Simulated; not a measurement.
# MgTe (Fm-3m): phonon inputs changed, part 2 of 2

Wanted: the effect of changed and faulty phonon settings on MgTe (Fm-3m).

DFT LDA, scalar-relativistic, plane waves, PAW; PAW set soft_1.

So far, highest frequency on the path or at a solved wavevector (cm⁻¹): step 3 (phonons on a q mesh) 285.

## (5) Test: response accuracy high

The change under test: response accuracy high. The key sets when the response loops end. Against the base run the input also has a 2×2×2 q mesh and its own field response in place of the typed tensors.

This step: DFT LDA, scalar-relativistic, plane waves, PAW; PAW set soft_1.

Contents of input.yaml:

```yaml
crystal:
  lattice:
    - [0.0, 2.9232286855, 2.9232286855]
    - [2.9232286855, 0.0, 2.9232286855]
    - [2.9232286855, 2.9232286855, 0.0]
  atoms:
    - { symbol: Mg, position: [0.0, 0.0, 0.0] }
    - { symbol: Te, position: [0.5, 0.5, 0.5] }
kpoints:
  mp_grid: { grid: [12, 12, 12] }
hamiltonian:
  xc: lda
  pseudopotentials: { kind: paw, paw: { folder: soft_1 }, xc_functional: pbe }
scf:
  occupations: { method: fixed }
output:
  eigenvalues: true
phonons:
  method: dfpt
  dielectric: true
  rigid_motions: translations
  qmesh: [2, 2, 2]
  temperatures: { t_max: 1000, t_step: 50 }
  qpath:
    path:
      - [[0.0, 0.0, 0.0], [0.5, 0.0, 0.5], [0.625, 0.25, 0.625]]
      - [[0.375, 0.375, 0.75], [0.0, 0.0, 0.0], [0.5, 0.5, 0.5], [0.5, 0.25, 0.75], [0.5, 0.0, 0.5]]
    npoints: 10
  response_accuracy: high
```

Command:

```sh
> dft run input.yaml --threads 4 --pin off --max-ram 10240MiB --backend cpu --events-out ev --progress --plain --runs-dir out
```

Numbers of over 12 decimals in the logs are rounded to 6 here.

What it wrote:

```text
[...]
Crystal: 2 atoms, lattice volume = 49.960 Å³
Basis set: ecut = 420 eV, 941 PW (Γ), exchange–correlation on 60×60×60 points (8 copies of the dense FFT grid, shifted against one another)
Bands: 17, of which v1, the nominal top of the filled ones, is band 13 counted from 1 (12 counted from 0)
Symmetry: 48 space group operations
k-points: 163 of 1728 (irreducible under 8 space group operations, time reversal used)
[...]
SCF iter   1: F=—  HF=-8730.579563 eV  |F-HF|=—  |Δ(HF+E_count)|=         —  Δρ=2.51e-2  dr2=1.70e-1  ethr=3.10e-3  ⟨swp⟩=5.0  Hψ=13512  notcnv=0  defer=293
[...]
SCF iter   8: F=-8730.572554 eV  HF=-8730.572554 eV  |F-HF|=7.28e-12  |Δ(HF+E_count)|=  2.18e-11  Δρ=9.78e-8  dr2=7.94e-12  ethr=1.00e-12  ⟨swp⟩=10.9  Hψ=18492  notcnv=0
SCF 1 converged in 8 iterations: F = -8730.572554 eV  dr2 = 7.94e-12
[...]
Bands: 14, of which v1, the nominal top of the filled ones, is band 13 counted from 1 (12 counted from 0)
k-points: 182 of 1728 (irreducible under 12 space group operations)
[...]
Eigensolver: Dense (182 Hₖ)
SCF iter   1: F=—  HF=-8730.569204 eV  |F-HF|=—  |Δ(HF+E_count)|=         —  Δρ=1.23e-4  dr2=1.61e-6  ethr=1.00e-1
[...]
SCF iter   3: F=-8730.569205 eV  HF=-8730.569205 eV  |F-HF|=1.47e-9  |Δ(HF+E_count)|=   2.99e-7  Δρ=1.08e-5  dr2=2.58e-8  ethr=1.22e-9
SCF 1 converged in 3 iterations: F = -8730.569205 eV  dr2 = 2.58e-8
[...]
SCF converged after 8 iterations
Free energy (F): -8730.572554 eV
[...]
Internal energy: -8730.572554 eV  (E = F + TS)
E sigma→0 (E₀):  -8730.572554 eV
Fermi energy:    8.054300 eV
[...]
--- Band table (eV; the first three rows and the last of 163) ---
  k-point 0: bands = [... 9 lower, -3.7245, 8.0512, 8.0512, 8.0512, 10.3828, 14.0664, 14.0664, 14.0664]
  k-point 1: bands = [... 9 lower, -3.6620, 7.3705, 8.0045, 8.0045, 10.9135, 13.9203, 14.1929, 14.1929]
  k-point 2: bands = [... 9 lower, -3.4811, 6.1545, 7.8855, 7.8855, 11.4922, 14.0760, 14.0848, 14.0848]
  k-point 162: bands = [... 9 lower, -2.0676, 4.6033, 4.6033, 5.1377, 11.3970, 13.3889, 14.5003, 14.5003]
[...]
ASR residual: 8.832e-5 → 0.000e0 eV/Å²; symmetrization residual: 1.315e-7 eV/Å²
  ASR residual per site (eV/Å²): 8.83e-5 9.52e-6
  Γ frequencies (cm⁻¹): 0.00 0.00 0.00 161.00 161.00 161.00
  ε∞ (high-frequency dielectric tensor):
        8.952444     0.000000     0.000000
        0.000000     8.952444    -0.000000
        0.000000    -0.000000     8.952444
  ε⁰ (static dielectric tensor: ions relaxed, cell fixed):
       22.171084     0.000000    -0.000000
        0.000000    22.171084    -0.000000
       -0.000000    -0.000000    22.171084
  ε⁰ − ε∞ (ionic part):
       13.218639     0.000000    -0.000000
        0.000000    13.218639    -0.000000
       -0.000000    -0.000000    13.218639
[...]
Born effective charges Z* (e; rows j = field, columns β = displacement):
    site 0:
         2.66498    0.00000   -0.00000
         0.00000    2.66498   -0.00000
         0.00000   -0.00000    2.66498
    site 1:
        -2.66498   -0.00000    0.00000
        -0.00000   -2.66498    0.00000
        -0.00000    0.00000   -2.66498
  Z* charge neutrality: 1.025e-3 e pre-enforcement
[...]
optical modes at Γ without the LO–TO term, one row a degenerate level:
      ω (cm⁻¹)  modes    IR ((D/Å)²/amu)
        161.00      3            24.0768
  optical modes at Γ + LO–TO along q̂ = [1.0000, 0.0000, 0.0000]:
      ω (cm⁻¹)  modes    IR ((D/Å)²/amu)
        161.00      2            16.0512
        253.36      1             8.0256
  optical modes at Γ + LO–TO along q̂ = [0.0000, 1.0000, 0.0000]:
      ω (cm⁻¹)  modes    IR ((D/Å)²/amu)
        161.00      2            16.0512
        253.36      1             8.0256
  optical modes at Γ + LO–TO along q̂ = [0.0000, 0.0000, 1.0000]:
      ω (cm⁻¹)  modes    IR ((D/Å)²/amu)
        161.00      2            16.0512
        253.36      1             8.0256
--- Phonons (arbitrary-q DFPT): 3 irreducible q on the 2×2×2 mesh ---
[...]
interpolated dispersion: 63 rows × 6 modes
[...]
```

It took 68 s on 4 threads of Arm Neoverse V2, shared host; peak memory 1.3 GiB.

Numbers from this step:

| Property | Result |
| --- | --- |
| sum-rule residual before enforcement | 8.83e-5 eV/Å² |
| mean frequency | 133.6 cm⁻¹ |
| Debye temperature (second moment) | 279 K |
| logarithmic mean frequency | 114.1 cm⁻¹ |
| zero-point energy per atom | 24.84 meV |
| heat capacity at 300 K | 23.91 J/(mol atoms K) |
| vibrational entropy at 300 K | 40.51 J/(mol atoms K) |
| edges of the widest gap between branches, on path and mesh | 123.2, 152.9 cm⁻¹ |

Frequencies (cm⁻¹) solved at each irreducible wavevector; negative means imaginary. Frequencies by wavevector, by row:

```csv
q in reciprocal lattice units,star,mode 1,mode 2,mode 3,mode 4,mode 5,mode 6
0 0 0,1,0,0,0,161,161,161
0 0 -0.5,4,64.3,64.3,123.2,174.7,174.7,285.2
0 -0.5 -0.5,3,39.7,39.7,69.1,172.8,172.8,185.2
```

Without the LO-TO term. Patterns of degenerate modes are one choice out of their space. Modes at Γ, with each element's share of the kinetic energy:

```csv
mode,frequency (cm⁻¹),symmetry,Mg %,Te %
1,0.0,acoustic,16,84
2,0.0,acoustic,16,84
3,0.0,acoustic,16,84
4,161.0,T1u,84,16
5,161.0,T1u,84,16
6,161.0,T1u,84,16
```

With response accuracy high the modes at Γ move by less than 0.1 cm⁻¹.

## (6) Test: a typed displacement of 0.002 Å

The change under test: a typed displacement of 0.002 Å. A short step drowns in force noise and a long one picks up anharmonic terms. Against the base run the input also has finite displacements, to which this key belongs, in place of linear response, in a 2×2×2 supercell and no typed dielectric and Born tensors.

input.yaml, as its differences from that of step 5:

```diff
@@ -18,6 +18,4 @@
 phonons:
-  method: dfpt
-  dielectric: true
-  rigid_motions: translations
-  qmesh: [2, 2, 2]
+  method: fd
+  supercell: [2, 2, 2]
   temperatures: { t_max: 1000, t_step: 50 }
@@ -28,2 +26,2 @@
     npoints: 10
-  response_accuracy: high
+  amplitude: 0.002
```

What it wrote:

```text
[...]
Crystal: 16 atoms, lattice volume = 399.676 Å³
Basis set: ecut = 420 eV, 7799 PW (Γ)
Bands: 125, of which v1, the nominal top of the filled ones, is band 104 counted from 1 (103 counted from 0)
Symmetry: 384 space group operations
k-points: 16 of 216
[...]
SCF iter   1: F=—  HF=-69844.580434 eV  |F-HF|=—  |Δ(HF+E_count)|=         —  Δρ=7.59e-9  dr2=1.16e-13  ethr=1.00e-12  ⟨swp⟩=3.0  Hψ=5029  notcnv=0
[...]
SCF iter   2: F=-69844.580434 eV  HF=-69844.580434 eV  |F-HF|=2.91e-11  |Δ(HF+E_count)|=    0.00e0  Δρ=3.31e-9  dr2=2.80e-14  ethr=1.00e-12  ⟨swp⟩=2.8  Hψ=3919  notcnv=0
SCF 1 converged in 2 iterations: F = -69844.580434 eV  dr2 = 2.80e-14
[...]
Crystal: 2 atoms, lattice volume = 49.960 Å³
Basis set: ecut = 420 eV, 941 PW (Γ), exchange–correlation on 60×60×60 points (8 copies of the dense FFT grid, shifted against one another)
Bands: 17, of which v1, the nominal top of the filled ones, is band 13 counted from 1 (12 counted from 0)
Symmetry: 48 space group operations
k-points: 163 of 1728 (irreducible under 8 space group operations, time reversal used)
[...]
iter 1 solved again at ethr=4.47e-7 eV; its pass at ethr=3.10e-3 eV (dr2=1.16e-4 eV) is discarded
SCF iter   1: F=—  HF=-8730.572555 eV  |F-HF|=—  |Δ(HF+E_count)|=         —  Δρ=1.61e-6  dr2=1.33e-9  ethr=4.47e-7  ⟨swp⟩=3.0  Hψ=20482  notcnv=0  defer=318
eigensolver tolerance schedule: the retry pair's looser diagonalisation over-reported the residual by 87527.56 of it (diagonalisation noise at an unbounded share of the residual, at the tolerance the schedule requests for it); recorded, not acted on — ethr = c·dr2/N_el stays at c = 1.0e-1
[...]
SCF iter   2: F=—  HF=-8730.572554 eV  |F-HF|=—  |Δ(HF+E_count)|=   9.44e-7  Δρ=1.46e-6  dr2=1.48e-9  ethr=5.11e-12  ⟨swp⟩=4.1  Hψ=8002  notcnv=0  defer=301
[...]
SCF iter   5: F=-8730.572554 eV  HF=-8730.572554 eV  |F-HF|=6.00e-11  |Δ(HF+E_count)|=  3.09e-11  Δρ=3.23e-7  dr2=5.37e-11  ethr=1.00e-12  ⟨swp⟩=7.4  Hψ=10904  notcnv=0
SCF 2 converged in 5 iterations: F = -8730.572554 eV  dr2 = 5.37e-11
[...]
Bands: 14, of which v1, the nominal top of the filled ones, is band 13 counted from 1 (12 counted from 0)
k-points: 182 of 1728 (irreducible under 12 space group operations)
[...]
Eigensolver: Dense (182 Hₖ)
SCF iter   1: F=—  HF=-8730.569204 eV  |F-HF|=—  |Δ(HF+E_count)|=         —  Δρ=1.23e-4  dr2=1.62e-6  ethr=1.00e-1
[...]
SCF iter   3: F=-8730.569205 eV  HF=-8730.569205 eV  |F-HF|=1.09e-9  |Δ(HF+E_count)|=   2.99e-7  Δρ=1.10e-5  dr2=2.62e-8  ethr=1.22e-9
SCF 1 converged in 3 iterations: F = -8730.569205 eV  dr2 = 2.62e-8
[...]
Symmetry: 8 space group operations
k-points: 30 of 216 (time reversal used)
[...]
SCF iter   7: F=-69844.580427 eV  HF=-69844.580427 eV  |F-HF|=2.91e-11  |Δ(HF+E_count)|=    0.00e0  Δρ=1.06e-8  dr2=3.47e-13  ethr=1.00e-12  ⟨swp⟩=6.0  Hψ=16773  notcnv=0
SCF 2 converged in 7 iterations: F = -69844.580427 eV  dr2 = 3.47e-13
[...]
SCF iter   6: F=-69844.580426 eV  HF=-69844.580426 eV  |F-HF|=1.46e-11  |Δ(HF+E_count)|=  1.46e-11  Δρ=3.10e-8  dr2=3.33e-12  ethr=1.00e-12  ⟨swp⟩=6.0  Hψ=17540  notcnv=0
SCF 3 converged in 6 iterations: F = -69844.580426 eV  dr2 = 3.33e-12
[...]
SCF converged after 2 iterations
Free energy (F): -69844.580434 eV
[...]
Internal energy: -69844.580434 eV  (E = F + TS)
E sigma→0 (E₀):  -69844.580434 eV
Fermi energy:    8.054302 eV
[...]
--- Band table (eV; the first three rows and the last of 16) ---
  k-point 0: bands = [... 100 lower, 7.4929, 8.0512, 8.0512, 8.0512, 8.4421, 8.4421, 8.4421, 10.3828, ... 17 higher]
  k-point 1: bands = [... 100 lower, 7.5232, 7.5232, 8.0045, 8.0045, 8.8022, 8.8022, 8.8022, 10.9135, ... 17 higher]
  k-point 2: bands = [... 100 lower, 7.6101, 7.6101, 7.8855, 7.8855, 9.4677, 9.4677, 9.4677, 10.9438, ... 17 higher]
  k-point 15: bands = [... 100 lower, 7.1332, 7.1332, 7.4496, 7.4496, 11.0287, 11.0287, 11.1190, 11.1190, ... 17 higher]
--- Phonons: 2 displaced members + reference (amplitude 0.002 Å, Σ member SCF iterations 13) ---
  symmetry images taken by strict's conditions (phonons.symmetry_images: auto; settled by no image being taken that strict refuses); asymmetry of the core-correction force 1.2e-14 eV/Å at the most on a site, 8.8e-14 eV/Å summed over every site of the supercell
  ASR residual: 8.009e-5 → 0.000e0 eV/Å²; symmetrization residual: 4.026e-6 eV/Å²
  largest component of a force at the reference: 1.2e-28 eV/Å
  ASR residual per site (eV/Å²): 8.01e-5 7.27e-6
  Γ frequencies (cm⁻¹): 0.00 0.00 0.00 161.00 161.00 161.00
  Unit cell's response to a homogeneous field: 3 representative field directions (Σ response iterations 12)
  ε∞ (high-frequency dielectric tensor):
        8.952444    -0.000000     0.000000
       -0.000000     8.952444     0.000000
        0.000000     0.000000     8.952444
  ε⁰ (static dielectric tensor): not given — the deck does not say what the cell's rigid motions are, and on a molecule in a box or a wire the rigid rotations would enter the sum over the modes at Γ. For a crystal or a slab, whose only rigid motions are the translations, set phonons.rigid_motions: translations.
  Born effective charges Z* (e; rows j = field, columns β = displacement):
    site 0:
         2.66498   -0.00000   -0.00000
         0.00000    2.66498    0.00000
        -0.00000   -0.00000    2.66498
    site 1:
        -2.66498    0.00000    0.00000
        -0.00000   -2.66498   -0.00000
         0.00000    0.00000   -2.66498
  Z* charge neutrality: 1.025e-3 e pre-enforcement
  solved inside a basis spanned on the 12×12×12 k-mesh, on 12×12×12 k-points, its susceptibility summed on 16×16×16: ε∞ is read to err by 2.6e-2, Z* by 1.7e-2 e; Z* is corrected for what the basis lacks
  optical modes at Γ without the LO–TO term, one row a degenerate level:
      ω (cm⁻¹)  modes    IR ((D/Å)²/amu)
        161.00      3            24.0768
  optical modes at Γ + LO–TO along q̂ = [1.0000, 0.0000, 0.0000]:
      ω (cm⁻¹)  modes    IR ((D/Å)²/amu)
        161.00      2            16.0512
        253.36      1             8.0256
  optical modes at Γ + LO–TO along q̂ = [0.0000, 1.0000, 0.0000]:
      ω (cm⁻¹)  modes    IR ((D/Å)²/amu)
        161.00      2            16.0512
        253.36      1             8.0256
  optical modes at Γ + LO–TO along q̂ = [0.0000, 0.0000, 1.0000]:
      ω (cm⁻¹)  modes    IR ((D/Å)²/amu)
        161.00      2            16.0512
        253.36      1             8.0256
[...]
```

Wall time 78 s (4 threads); peak memory 2.3 GiB.

Numbers from this step:

```yaml
atoms_in_the_supercell: 16
sum_rule_residual_before_enforcement: 8.01e-5 eV/Å²
```

Without the LO-TO term. Patterns of degenerate modes are one choice out of their space. Modes at Γ, with each element's share of the kinetic energy:

| mode | frequency (cm⁻¹) | symmetry | Mg % | Te % |
| --- | --- | --- | --- | --- |
| 1 | 0.0 | acoustic | 16 | 84 |
| 2 | 0.0 | acoustic | 16 | 84 |
| 3 | 0.0 | acoustic | 16 | 84 |
| 4 | 161.0 | T1u | 84 | 16 |
| 5 | 161.0 | T1u | 84 | 16 |
| 6 | 161.0 | T1u | 84 | 16 |

With finite displacements and a typed displacement of 0.002 Å in place of linear response, the modes at Γ move by less than 0.1 cm⁻¹.

## (7) Test: response accuracy low

The change under test: response accuracy low. The key sets when the response loops end. Against the base run the input also has a 2×2×2 q mesh and its own field response in place of the typed tensors.

input.yaml, as its differences from that of step 6:

```diff
@@ -18,4 +18,6 @@
 phonons:
-  method: fd
-  supercell: [2, 2, 2]
+  method: dfpt
+  dielectric: true
+  rigid_motions: translations
+  qmesh: [2, 2, 2]
   temperatures: { t_max: 1000, t_step: 50 }
@@ -26,2 +28,2 @@
     npoints: 10
-  amplitude: 0.002
+  response_accuracy: low
```

What it wrote:

```text
[...]
Crystal: 2 atoms, lattice volume = 49.960 Å³
Basis set: ecut = 420 eV, 941 PW (Γ), exchange–correlation on 60×60×60 points (8 copies of the dense FFT grid, shifted against one another)
Bands: 17, of which v1, the nominal top of the filled ones, is band 13 counted from 1 (12 counted from 0)
Symmetry: 48 space group operations
k-points: 163 of 1728 (irreducible under 8 space group operations, time reversal used)
[...]
SCF iter   1: F=—  HF=-8730.579563 eV  |F-HF|=—  |Δ(HF+E_count)|=         —  Δρ=2.51e-2  dr2=1.70e-1  ethr=3.10e-3  ⟨swp⟩=5.0  Hψ=13512  notcnv=0  defer=293
[...]
SCF iter   8: F=-8730.572554 eV  HF=-8730.572554 eV  |F-HF|=7.28e-12  |Δ(HF+E_count)|=  2.18e-11  Δρ=9.78e-8  dr2=7.94e-12  ethr=1.00e-12  ⟨swp⟩=10.9  Hψ=18492  notcnv=0
SCF 1 converged in 8 iterations: F = -8730.572554 eV  dr2 = 7.94e-12
[...]
Bands: 14, of which v1, the nominal top of the filled ones, is band 13 counted from 1 (12 counted from 0)
k-points: 182 of 1728 (irreducible under 12 space group operations)
[...]
Eigensolver: Dense (182 Hₖ)
SCF iter   1: F=—  HF=-8730.569204 eV  |F-HF|=—  |Δ(HF+E_count)|=         —  Δρ=1.23e-4  dr2=1.61e-6  ethr=1.00e-1
[...]
SCF iter   3: F=-8730.569205 eV  HF=-8730.569205 eV  |F-HF|=1.47e-9  |Δ(HF+E_count)|=   2.99e-7  Δρ=1.08e-5  dr2=2.58e-8  ethr=1.22e-9
SCF 1 converged in 3 iterations: F = -8730.569205 eV  dr2 = 2.58e-8
[...]
SCF converged after 8 iterations
Free energy (F): -8730.572554 eV
[...]
Internal energy: -8730.572554 eV  (E = F + TS)
E sigma→0 (E₀):  -8730.572554 eV
Fermi energy:    8.054300 eV
[...]
--- Band table (eV; the first three rows and the last of 163) ---
  k-point 0: bands = [... 9 lower, -3.7245, 8.0512, 8.0512, 8.0512, 10.3828, 14.0664, 14.0664, 14.0664]
  k-point 1: bands = [... 9 lower, -3.6620, 7.3705, 8.0045, 8.0045, 10.9135, 13.9203, 14.1929, 14.1929]
  k-point 2: bands = [... 9 lower, -3.4811, 6.1545, 7.8855, 7.8855, 11.4922, 14.0760, 14.0848, 14.0848]
  k-point 162: bands = [... 9 lower, -2.0676, 4.6033, 4.6033, 5.1377, 11.3970, 13.3889, 14.5003, 14.5003]
[...]
ASR residual: 1.073e-4 → 0.000e0 eV/Å²; symmetrization residual: 3.069e-5 eV/Å²
  ASR residual per site (eV/Å²): 1.07e-4 8.08e-6
  Γ frequencies (cm⁻¹): 0.00 0.00 0.00 161.00 161.00 161.00
  ε∞ (high-frequency dielectric tensor):
        8.952444     0.000000     0.000000
        0.000000     8.952444    -0.000000
        0.000000    -0.000000     8.952444
  ε⁰ (static dielectric tensor: ions relaxed, cell fixed):
       22.171200     0.000000    -0.000000
        0.000000    22.171200    -0.000000
       -0.000000    -0.000000    22.171200
  ε⁰ − ε∞ (ionic part):
       13.218756     0.000000    -0.000000
        0.000000    13.218756    -0.000000
       -0.000000    -0.000000    13.218756
[...]
Born effective charges Z* (e; rows j = field, columns β = displacement):
    site 0:
         2.66498    0.00000   -0.00000
         0.00000    2.66498   -0.00000
         0.00000   -0.00000    2.66498
    site 1:
        -2.66498   -0.00000    0.00000
        -0.00000   -2.66498    0.00000
        -0.00000    0.00000   -2.66498
  Z* charge neutrality: 1.025e-3 e pre-enforcement
[...]
optical modes at Γ without the LO–TO term, one row a degenerate level:
      ω (cm⁻¹)  modes    IR ((D/Å)²/amu)
        161.00      3            24.0768
  optical modes at Γ + LO–TO along q̂ = [1.0000, 0.0000, 0.0000]:
      ω (cm⁻¹)  modes    IR ((D/Å)²/amu)
        161.00      2            16.0512
        253.36      1             8.0256
  optical modes at Γ + LO–TO along q̂ = [0.0000, 1.0000, 0.0000]:
      ω (cm⁻¹)  modes    IR ((D/Å)²/amu)
        161.00      2            16.0512
        253.36      1             8.0256
  optical modes at Γ + LO–TO along q̂ = [0.0000, 0.0000, 1.0000]:
      ω (cm⁻¹)  modes    IR ((D/Å)²/amu)
        161.00      2            16.0512
        253.36      1             8.0256
--- Phonons (arbitrary-q DFPT): 3 irreducible q on the 2×2×2 mesh ---
[...]
interpolated dispersion: 63 rows × 6 modes
[...]
```

Run time: 60 s. Hardware: 4 threads; peak memory 1.4 GiB; 3.9 min of CPU time.

Numbers from this step:

```yaml
sum_rule_residual_before_enforcement: 1.07e-4 eV/Å²
```

Frequencies (cm⁻¹) solved at each irreducible wavevector; negative means imaginary. Frequencies by wavevector, by row:

| q in reciprocal lattice units | star | mode 1 | mode 2 | mode 3 | mode 4 | mode 5 | mode 6 |
| --- | --- | --- | --- | --- | --- | --- | --- |
| 0 0 0 | 1 | 0 | 0 | 0 | 161 | 161 | 161 |
| 0 0 -0.5 | 4 | 64.3 | 64.3 | 123.2 | 174.7 | 174.7 | 285.2 |
| 0 -0.5 -0.5 | 3 | 39.7 | 39.7 | 69.1 | 172.8 | 172.8 | 185.2 |

Without the LO-TO term. Patterns of degenerate modes are one choice out of their space. Modes at Γ, with each element's share of the kinetic energy:

```csv
mode,frequency (cm⁻¹),symmetry,Mg %,Te %
1,0.0,acoustic,16,84
2,0.0,acoustic,16,84
3,0.0,acoustic,16,84
4,161.0,T1u,84,16
5,161.0,T1u,84,16
6,161.0,T1u,84,16
```

With response accuracy low the modes at Γ move by less than 0.1 cm⁻¹.

## (8) Outcome

```
highest optical mode at the zone centre (no LO-TO term), base                            : 161 cm⁻¹
lowest optical zone-centre mode, base                                                    : 161 cm⁻¹
highest optical mode at the zone centre (no LO-TO term), response accuracy high          : 161 cm⁻¹
lowest optical zone-centre mode, response accuracy high                                  : 161 cm⁻¹
highest optical mode at the zone centre (no LO-TO term), a typed displacement of 0.002 Å : 161 cm⁻¹
lowest optical zone-centre mode, a typed displacement of 0.002 Å                         : 161 cm⁻¹
highest optical mode at the zone centre (no LO-TO term), response accuracy low           : 161 cm⁻¹
lowest optical zone-centre mode, response accuracy low                                   : 161 cm⁻¹
```

**Reading.** With a supercell key the run was refused at the start: a supercell asked of linear response. With response accuracy high the modes at Γ move by less than 0.1 cm⁻¹. With finite displacements and a typed displacement of 0.002 Å in place of linear response, the modes at Γ move by less than 0.1 cm⁻¹. With response accuracy low the modes at Γ move by less than 0.1 cm⁻¹. Spin-orbit coupling is left out, which can matter for the heavy elements here. The PAW files were made for PBE and serve the other functionals too. These are harmonic frequencies at zero temperature: anharmonic shifts, linewidths and thermal expansion are left out.

[Logs are printed without paths, hosts, clocks, repeated set-up lines and the standing remarks that a program may print on its own settings, such as how far it seeks lower states.]

[Hosts, paths, dates, database ids (printed as entryN), source tags and the programs' standing remarks are cut or masked in the printed files.]
